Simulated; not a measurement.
# V_N (site 1) in Si3N4 (P6_3/m), charge +3

Aim: the structure, spin and electronic states of V_N (site 1) in Si3N4 (P6_3/m) with charge +3. The model is a cell of 126 host atoms with 1 N taken out.

Main program and level: unnamed code; plane-wave PAW DFT, PBEsol; relaxation and single points of a defect supercell at fixed charge in a uniform background.

## Step 1: The structure

The cell holds 125 atoms: 54 Si and 71 N. Cell: a = 13.008 Å, b = 13.008 Å, c = 8.600 Å, α = 90.0°, β = 90.0°, γ = 120.0°. It derives from Si3N4 (space group P6_3/m). Nearest the centre at fractional (0.576, 0.453, 0.583): Si100 at 1.71 Å, Si59 at 1.71 Å, Si56 at 1.71 Å, N62 at 2.74 Å, N122 at 2.77 Å, N81 at 2.77 Å, N74 at 2.77 Å, N115 at 2.77 Å. The cell carries charge +3.

Screening for the image-charge correction: ε∞ = (4.29, 4.29, 4.37), ε0 = (8.29, 8.29, 8.25), from a response run on this crystal (DFPT, PBEsol) at that run's own cell.

The relaxed host is scaled by −1.5 % along all axes; the dielectric constants are those of the unstrained host.

The cell's shortest repeat is 8.6 Å.

## Step 2: Relaxing the atoms, PBEsol

Random displacements of about 0.05 Å break the site symmetry at the start, so that the relaxation can reach a distorted minimum if there is one. Forces are taken at one point at (¼, ¼, ¼). The cell holds 3 electrons fewer than the neutral one, with a uniform background that keeps it neutral on the whole.

A first try with fixed occupations did not converge (60 cycles in all, 75 s). This run has a Fermi–Dirac width of 0.01 eV.

Input file qp3.relax_smeared/input.yaml:

```yaml
crystal:
  lattice:
    - [11.26513559, 6.50392907, 0.0]
    - [-11.26513559, 6.50392907, 0.0]
    - [0.0, 0.0, 2.86660194]
  atoms:
    - { symbol: Si, position: [0.01950046, 0.80655545, 0.75] }
    - { symbol: Si, position: [0.3528338, 0.47322211, 0.75] }
    - { symbol: Si, position: [0.68616713, 0.13988878, 0.75] }
    - { symbol: Si, position: [0.21294502, 0.01950046, 0.25] }
    - { symbol: Si, position: [0.54627835, 0.68616713, 0.25] }
    - { symbol: Si, position: [0.87961168, 0.3528338, 0.25] }
    - { symbol: Si, position: [0.13988878, 0.45372165, 0.25] }
    - { symbol: Si, position: [0.47322211, 0.12038832, 0.25] }
    - { symbol: Si, position: [0.80655545, 0.78705498, 0.25] }
    - { symbol: Si, position: [0.19344455, 0.21294502, 0.75] }
    - { symbol: Si, position: [0.52677789, 0.87961168, 0.75] }
    - { symbol: Si, position: [0.86011122, 0.54627835, 0.75] }
    - { symbol: Si, position: [0.12038832, 0.6471662, 0.75] }
    - { symbol: Si, position: [0.45372165, 0.31383287, 0.75] }
    - { symbol: Si, position: [0.78705498, 0.98049954, 0.75] }
    - { symbol: Si, position: [0.31383287, 0.86011122, 0.25] }
    - { symbol: Si, position: [0.6471662, 0.52677789, 0.25] }
    - { symbol: Si, position: [0.98049954, 0.19344455, 0.25] }
    - { symbol: "N", position: [0.0, 0.66666667, 0.75] }
    - { symbol: "N", position: [0.33333333, 0.33333333, 0.75] }
    - { symbol: "N", position: [0.66666667, 0.0, 0.75] }
    - { symbol: "N", position: [0.0, 0.33333333, 0.25] }
    - { symbol: "N", position: [0.33333333, 0.0, 0.25] }
    - { symbol: "N", position: [0.66666667, 0.66666667, 0.25] }
    - { symbol: "N", position: [0.21345843, 0.45653274, 0.75] }
    - { symbol: "N", position: [0.54679176, 0.12319941, 0.75] }
    - { symbol: "N", position: [0.8801251, 0.78986608, 0.75] }
    - { symbol: "N", position: [0.09025902, 0.8801251, 0.25] }
    - { symbol: "N", position: [0.42359235, 0.54679176, 0.25] }
    - { symbol: "N", position: [0.75692569, 0.21345843, 0.25] }
    - { symbol: "N", position: [0.12319941, 0.57640765, 0.25] }
    - { symbol: "N", position: [0.45653274, 0.24307431, 0.25] }
    - { symbol: "N", position: [0.78986608, 0.90974098, 0.25] }
    - { symbol: "N", position: [0.21013392, 0.09025902, 0.75] }
    - { symbol: "N", position: [0.54346726, 0.75692569, 0.75] }
    - { symbol: "N", position: [0.87680059, 0.42359235, 0.75] }
    - { symbol: "N", position: [0.1198749, 0.21013392, 0.25] }
    - { symbol: "N", position: [0.45320824, 0.87680059, 0.25] }
    - { symbol: "N", position: [0.78654157, 0.54346726, 0.25] }
    - { symbol: "N", position: [0.24307431, 0.78654157, 0.75] }
    - { symbol: "N", position: [0.57640765, 0.45320824, 0.75] }
    - { symbol: "N", position: [0.90974098, 0.1198749, 0.75] }
  supercell: [1, 1, 3]
  defects: [{ vacancy: 82 }]
total_charge: 3
basis:
  ecutwfc: 420
  xc_grid: 2
hamiltonian:
  xc: pbesol
  pseudopotentials: { kind: paw, paw: { folder: soft_1 }, xc_functional: pbe }
kpoints:
  mp_grid: { grid: [1, 1, 1], shift: [0.25, 0.25, 0.25] }
scf:
  occupations: { method: fermi_dirac, width: 0.01 }
  max_iter: 60
output:
  forces: true
  charged_corrections: { epsilon: [4.29, 4.29, 4.37], static_epsilon: [8.29, 8.29, 8.25] }
relax:
  f_tol: 0.02
  max_steps: 80
  random_displacement: { amplitude: 0.05, seed: 2990 }
checkpoint:
  write: "../qp3.relax_smeared.run"
  compress: false
  write_wavefunctions: true
  write_every: 100000
```

On the command line:

```sh
$ dft run input.yaml --threads 4 --pin off --max-ram 15073MiB --backend cpu --events-out ev --progress --plain --runs-dir out
```

Numbers of over 12 decimals in the logs are rounded to 6 here.

What it wrote:

```text
[... repeated set-up lines and file paths are left out, and long positions are rounded to six places ...]
Engine: dft, aarch64-unknown-linux-gnu
Pseudopotentials: kind: paw
Pseudopotential: Si, paw, valence charge 4, recommended cutoff 420 eV (normal), soft_1/Si.paw
Pseudopotential: N, paw, valence charge 5, recommended cutoff 420 eV (normal), soft_1/N.paw
Functional definition: PBEsol
  exchange = pbesol_x
  correlation = pbesol_c
Crystal: 125 atoms, lattice volume = 1260.175 Å³
Basis set: ecut = 420 eV, 24581 PW (Γ), exchange–correlation on 180×180×120 points (8 copies of the dense FFT grid, shifted against one another)
Bands: 409, of which v1, the nominal top of the filled ones, is band 284 counted from 1 (283 counted from 0)
Symmetry: 1 space group operations
k-points: 1
Non-local potential: Si, projectors of the file, l = 0: 2, l = 1: 2, l = 2: 1
Non-local potential: N, projectors of the file, l = 0: 2, l = 1: 2, l = 2: 1
PAW form: soft (Blöchl's): semilocal exchange-correlation on the pseudo side does not see the compensation charge
PAW frozen core: Si, regenerated for the run's functional, and the local potential with it (the file was generated under x = pbe(κ = 0.804, μ = 0.219515), c = pbe(β = 0.066725))
PAW frozen core: N, regenerated for the run's functional, and the local potential with it (the file was generated under x = pbe(κ = 0.804, μ = 0.219515), c = pbe(β = 0.066725))
PAW one-centre angular grid: Si, 110 points (default); XC on 64 Gauss nodes
PAW one-centre angular grid: N, 110 points (default); XC on 64 Gauss nodes
Initial density: superposition of atomic densities (chi_scale 0.1, normalization cell, long waves kept (reshape's long-wave potential 0.17 eV rms))
Initial wavefunctions: pseudopotential atomic-orbital guess
Functional: x = pbesol(κ = 0.804, μ = 0.123457), c = pbesol(β = 0.046)
SCF iter   1: F=—  HF=-60710.998416 eV  |F-HF|=—  |Δ(HF+E_count)|=         —  Δρ=1.63e-1  dr2=3.61e2  ethr=3.10e-3  ⟨swp⟩=6.0  Hψ=1857  notcnv=0  defer=69
preconditioner: auto → Resta (q_TF=auto, 2.389 Å⁻¹)  ε∞=3.5  [insulator: Δε(μ)=0.656 eV  Ē_g=15.705 eV  σ=0.010 eV  W_gap=1.00  n_scr=270 (ndim 8)  ℏωp=24.9 eV  f_vac=0.007  D(μ)=0.00/eV (n_scr^D=0)  ε∞_Penn≈3.5]
SCF iter   2: F=—  HF=-60611.691001 eV  |F-HF|=—  |Δ(HF+E_count)|=    9.93e1  Δρ=5.78e-2  dr2=4.05e1  ethr=3.10e-3  ⟨swp⟩=5.0  Hψ=979  notcnv=0  defer=121
SCF iter   3: F=—  HF=-60600.879283 eV  |F-HF|=—  |Δ(HF+E_count)|=    1.08e1  Δρ=2.02e-2  dr2=3.69e0  ethr=3.10e-3  ⟨swp⟩=3.0  Hψ=577  notcnv=0  defer=121
SCF iter   4: F=—  HF=-60600.322926 eV  |F-HF|=—  |Δ(HF+E_count)|=   5.56e-1  Δρ=5.65e-3  dr2=4.82e-1  ethr=6.50e-4  ⟨swp⟩=3.0  Hψ=508  notcnv=0  defer=121
SCF iter   5: F=—  HF=-60600.317498 eV  |F-HF|=—  |Δ(HF+E_count)|=   5.43e-3  Δρ=1.67e-3  dr2=6.15e-2  ethr=8.49e-5  ⟨swp⟩=5.0  Hψ=484  notcnv=0  defer=118
SCF iter   6: F=—  HF=-60600.336863 eV  |F-HF|=—  |Δ(HF+E_count)|=   1.94e-2  Δρ=8.76e-4  dr2=1.56e-2  ethr=1.08e-5  ⟨swp⟩=4.0  Hψ=588  notcnv=0  defer=118
SCF iter   7: F=—  HF=-60600.341108 eV  |F-HF|=—  |Δ(HF+E_count)|=   4.25e-3  Δρ=3.44e-4  dr2=2.67e-3  ethr=2.74e-6  ⟨swp⟩=2.0  Hψ=415  notcnv=0  defer=118
SCF iter   8: F=—  HF=-60600.341358 eV  |F-HF|=—  |Δ(HF+E_count)|=   2.50e-4  Δρ=1.66e-4  dr2=6.33e-4  ethr=4.70e-7  ⟨swp⟩=2.0  Hψ=499  notcnv=0  defer=118
SCF iter   9: F=—  HF=-60600.341609 eV  |F-HF|=—  |Δ(HF+E_count)|=   2.51e-4  Δρ=5.52e-5  dr2=5.91e-5  ethr=1.12e-7  ⟨swp⟩=2.0  Hψ=420  notcnv=0  defer=118
SCF iter  10: F=-60600.341647 eV  HF=-60600.341646 eV  |F-HF|=9.97e-7  |Δ(HF+E_count)|=   3.66e-5  Δρ=1.05e-5  dr2=1.98e-6  ethr=1.76e-9  ⟨swp⟩=4.0  Hψ=1240  notcnv=0
SCF 1 converged in 10 iterations: F = -60600.341647 eV  dr2 = 1.98e-6
  greatest PAW one-centre occupation: 0.802 electrons in one spin orbital (limit 2), on the N atom at site 63 (counted from 0), in its partial waves of l = 0
relax step   1: F+E_penalty+E_count = -60600.34164692 eV  Δ(F+E_penalty+E_count) = +0.000e0 eV  max|allowed force component| = 3.706e0 eV/Å  Δτ_max = 0.0000 Å  (10 SCF iters, dr2 threshold 1.00e-5 eV, accepted)
[... the SCF cycles and remarks between the steps are left out from here to the last step ...]
relax step   2: F+E_penalty+E_count = -60603.67310588 eV  Δ(F+E_penalty+E_count) = -3.331e0 eV  max|allowed force component| = 2.175e0 eV/Å  Δτ_max = 0.0601 Å  (8 SCF iters, dr2 threshold 1.00e-4 eV, accepted)
relax step   3: F+E_penalty+E_count = -60605.69158151 eV  Δ(F+E_penalty+E_count) = -2.018e0 eV  max|allowed force component| = 3.438e-1 eV/Å  Δτ_max = 0.0810 Å  (7 SCF iters, dr2 threshold 1.00e-4 eV, accepted)
relax step   4: F+E_penalty+E_count = -60605.67502588 eV  Δ(F+E_penalty+E_count) = +1.656e-2 eV  max|allowed force component| = 6.112e-1 eV/Å  Δτ_max = 0.0541 Å  (6 SCF iters, dr2 threshold 7.39e-6 eV, rejected (line search))
relax step   5: F+E_penalty+E_count = -60605.70503118 eV  Δ(F+E_penalty+E_count) = -1.345e-2 eV  max|allowed force component| = 1.068e-1 eV/Å  Δτ_max = 0.0228 Å  (8 SCF iters, accepted)
relax step   6: F+E_penalty+E_count = -60605.70718998 eV  Δ(F+E_penalty+E_count) = -2.159e-3 eV  max|allowed force component| = 6.038e-2 eV/Å  Δτ_max = 0.0161 Å  (6 SCF iters, dr2 threshold 7.13e-7 eV, accepted)
SCF iter   1: F=—  HF=-60605.709117 eV  |F-HF|=—  |Δ(HF+E_count)|=         —  Δρ=3.49e-4  dr2=1.67e-3  ethr=1.90e-6  ⟨swp⟩=6.0  Hψ=1143  notcnv=0  defer=118
SCF iter   2: F=—  HF=-60605.708776 eV  |F-HF|=—  |Δ(HF+E_count)|=   3.40e-4  Δρ=1.78e-4  dr2=5.10e-4  ethr=2.94e-7  ⟨swp⟩=2.0  Hψ=684  notcnv=0  defer=118
SCF iter   3: F=—  HF=-60605.708643 eV  |F-HF|=—  |Δ(HF+E_count)|=   1.34e-4  Δρ=3.03e-5  dr2=2.02e-5  ethr=8.98e-8  ⟨swp⟩=2.0  Hψ=550  notcnv=0  defer=118
SCF iter   4: F=—  HF=-60605.707961 eV  |F-HF|=—  |Δ(HF+E_count)|=   6.82e-4  Δρ=1.21e-5  dr2=2.69e-6  ethr=3.55e-9  ⟨swp⟩=2.0  Hψ=575  notcnv=0  defer=118
SCF iter   5: F=—  HF=-60605.707961 eV  |F-HF|=—  |Δ(HF+E_count)|=   4.42e-7  Δρ=5.99e-6  dr2=6.68e-7  ethr=4.74e-10  ⟨swp⟩=2.0  Hψ=500  notcnv=0  defer=118
SCF iter   6: F=—  HF=-60605.707960 eV  |F-HF|=—  |Δ(HF+E_count)|=   1.05e-7  Δρ=2.64e-6  dr2=1.53e-7  ethr=1.18e-10  ⟨swp⟩=3.0  Hψ=551  notcnv=0  defer=118
SCF iter   7: F=-60605.707960 eV  HF=-60605.707960 eV  |F-HF|=1.65e-8  |Δ(HF+E_count)|=   3.26e-8  Δρ=1.05e-6  dr2=2.03e-8  ethr=1.76e-11  ⟨swp⟩=4.0  Hψ=1163  notcnv=0
SCF 7 converged in 7 iterations: F = -60605.707960 eV  dr2 = 2.03e-8
relax step   7: F+E_penalty+E_count = -60605.70796037 eV  Δ(F+E_penalty+E_count) = -7.704e-4 eV  max|allowed force component| = 1.792e-2 eV/Å  Δτ_max = 0.0060 Å  (7 SCF iters, accepted)
NSCF: frozen V_eff on 1 k-points
the band table was solved once a step of the walk had ended and its energy, with any forces and stress, was formed, with the checks that follow a solve (1831 applications of the Hamiltonian). They found nothing against the state; [...]
SCF converged after 7 iterations
Free energy (F): -60605.707960 eV
Harris-Foulkes:  -60605.707960 eV  (|F-HF|=1.65e-8)
Internal energy: -60605.700399 eV  (E = F + TS)
E sigma→0 (E₀):  -60605.704180 eV
Entropy (-TS):   -0.007562 eV (-0.060 meV/atom)
Fermi energy:    8.288950 eV
--- Per-component energies (eV) ---
  E_band       = 666.791802
  E_kinetic    = 11895.177616
  E_local      = -17932.811174  (includes V_loc(G=0)·N_el)
  E_nonlocal   = 3664.025067
  E_hartree    = 6347.883052
  E_xc         = -7322.056566
  E_vxc        = -8064.431914  (∫ρ·V_xc dr)
  E_paw        = -35684.248939  (= ΣΔE_a)
  E_vpaw       = -1590.998124  (= ΣTr[D̂ρ^β])
  E_aug_tail   = 0.065746  (compensation charges beyond the density's cutoff)
  E_ewald      = -21577.434494
  E_core_change = 3.699294  (= ΣΔE_core)
  E_smearing   = -0.007562  (= −TS)
  E_closure    = -0.000000  (closes the sum)
  E_deformation_potential = 50.838413  (in the stress; not in F)
  Σ components = -60605.707960   (vs F -60605.707960, Δ=0.00e0)
--- Forces (eV/Å), atoms counted from 1 ---
  atom   1  Si    -0.00432527     0.00775274     0.00153800
  atom   2  Si     0.00713738     0.00434424    -0.00275725
  [... 53 atoms left out ...]
  atom  56  Si     0.00678570    -0.01764775    -0.00008202
  [... 2 atoms left out ...]
  atom  59  Si    -0.00082078    -0.00198543     0.00445023
  [... 2 atoms left out ...]
  atom  62  N      0.00031217     0.00488886    -0.00043936
  [... 3 atoms left out ...]
  atom  66  N     -0.00598858     0.00045801    -0.00539948
  [... 7 atoms left out ...]
  atom  74  N     -0.00330969     0.00285058     0.00427555
  [... 6 atoms left out ...]
  atom  81  N      0.00834492     0.00202263     0.00002814
  [... 18 atoms left out ...]
  atom 100  Si    -0.00009243    -0.00840327    -0.01521411
  [... 6 atoms left out ...]
  atom 107  N     -0.00321911     0.00851507     0.00582245
  [... 7 atoms left out ...]
  atom 115  N     -0.00036469     0.00313348    -0.00317929
  [... 6 atoms left out ...]
  atom 122  N      0.00732623     0.00240132     0.00136444
  [... 3 atoms left out ...]
  max |Σ_I F_I| component: 1.72e-5 eV/Å
--- Charged-cell corrections in eV (Makov–Payne, q = +3.000 e, ε = [8.290, 8.290, 8.250]) ---
  F (periodic)     = -60605.707960  (uncorrected; the corrections below are reported, never added to it)
  E_corr1          = +1.994523  (monopole, q²α_M/2ε̄L, of the cell on which ε is isotropic)
  F Makov-Payne    = -60603.713437  (F + E_corr1; no measured alignment; for a localised charge, not one spread in a band: unchecked)
  no potential alignment in this run, which stands beside a crystal: run the host's input off dft write-host-input, and read the two finished runs by dft place-levels (neither reads a slab, a wire or a sheet, whose cell leaves a vacuum)
--- Band table (eV) ---
  k-point 0: bands = ["-9.6417", "-9.4656", "-9.4559", "-8.9867", [... 401 left out ...] "17.8834", "17.9291", "17.9494", "17.9819"]
--- Relaxed structure (7 steps of the walk, 6 accepted, 0 SCFs on fresh bases) ---
  F+E_penalty+E_count = -60605.70796037 eV   max|allowed force component| = 1.792e-2 eV/Å
  atoms:
    - { symbol: Si, position: [0.020512, 0.807830, 0.250573] }
    - { symbol: Si, position: [0.355336, 0.474694, 0.250060] }
    [... 53 atoms left out ...]
    - { symbol: Si, position: [0.456995, 0.315935, 0.583254] }
    [... 2 atoms left out ...]
    - { symbol: Si, position: [0.642341, 0.524568, 0.419683] }
    [... 2 atoms left out ...]
    - { symbol: N, position: [0.339523, 0.338642, 0.583382] }
    [... 3 atoms left out ...]
    - { symbol: N, position: [0.664840, 0.665130, 0.420656] }
    [... 7 atoms left out ...]
    - { symbol: N, position: [0.464837, 0.248209, 0.418489] }
    [... 6 atoms left out ...]
    - { symbol: N, position: [0.780350, 0.538551, 0.419521] }
    [... 18 atoms left out ...]
    - { symbol: Si, position: [0.642509, 0.524835, 0.746891] }
    [... 6 atoms left out ...]
    - { symbol: N, position: [0.664918, 0.665281, 0.745853] }
    [... 7 atoms left out ...]
    - { symbol: N, position: [0.464763, 0.248217, 0.748143] }
    [... 6 atoms left out ...]
    - { symbol: N, position: [0.780444, 0.538630, 0.746725] }
    [... 3 atoms left out ...]
```

Run time: 2.8 min. Hardware: 4 threads of Arm Neoverse V2, shared host; peak memory 2.9 GiB.

The steps of the relaxation:

| step | energy less that of the first step (eV) | largest force component (eV/Å) |
| --- | --- | --- |
| 1 | 0.0000 | 3.7055 |
| 2 | -3.3315 | 2.1750 |
| 3 | -5.3499 | 0.3438 |
| 4 | -5.3334 | 0.6112 |
| 5 | -5.3634 | 0.1068 |
| 6 | -5.3655 | 0.0604 |
| 7 | -5.3663 | 0.0179 |

Relaxation step 4 was tried and not accepted.

The atoms that moved most (Å, from the sites as typed, ahead of the random displacement, the mean shift of all atoms taken out):

| atom | dx | dy | dz | length |
| --- | --- | --- | --- | --- |
| N74 | 0.040 | 0.081 | 0.015 | 0.092 |
| N115 | 0.039 | 0.081 | -0.017 | 0.091 |
| N122 | -0.010 | -0.077 | -0.029 | 0.083 |
| N81 | -0.010 | -0.079 | 0.023 | 0.083 |
| N62 | 0.014 | 0.068 | -0.001 | 0.070 |
| Si59 | -0.025 | -0.052 | 0.025 | 0.063 |
| Si100 | -0.026 | -0.049 | -0.028 | 0.062 |
| N76 | -0.007 | 0.050 | -0.001 | 0.050 |

The largest force component ends at 0.0179 eV/Å, within the tolerance of 0.02 eV/Å. The energy fell by 5.37 eV, counted from the randomly displaced start.

The atoms nearest to the centre after the run:

| atom | distance (Å) |
| --- | --- |
| Si59 | 1.668 |
| Si100 | 1.669 |
| Si56 | 1.682 |
| N62 | 2.669 |
| N122 | 2.703 |
| N81 | 2.704 |
| N115 | 2.712 |
| N74 | 2.712 |

(Part 1 of 2 ends here.)

[Logs are printed without paths, hosts, clocks, repeated set-up lines and the standing remarks that a program may print on its own settings, such as how far it seeks lower states.]

[Hosts, paths, dates, database ids (printed as entryN), source tags and the programs' standing remarks are cut or masked in the printed files.]

[A defect's name tells the site on which it was built; relaxed atoms can leave that site.]

[For some hosts the program warned that the k-mesh of the response run may be too coarse for force constants and the static dielectric constant; such warnings are not shown here.]
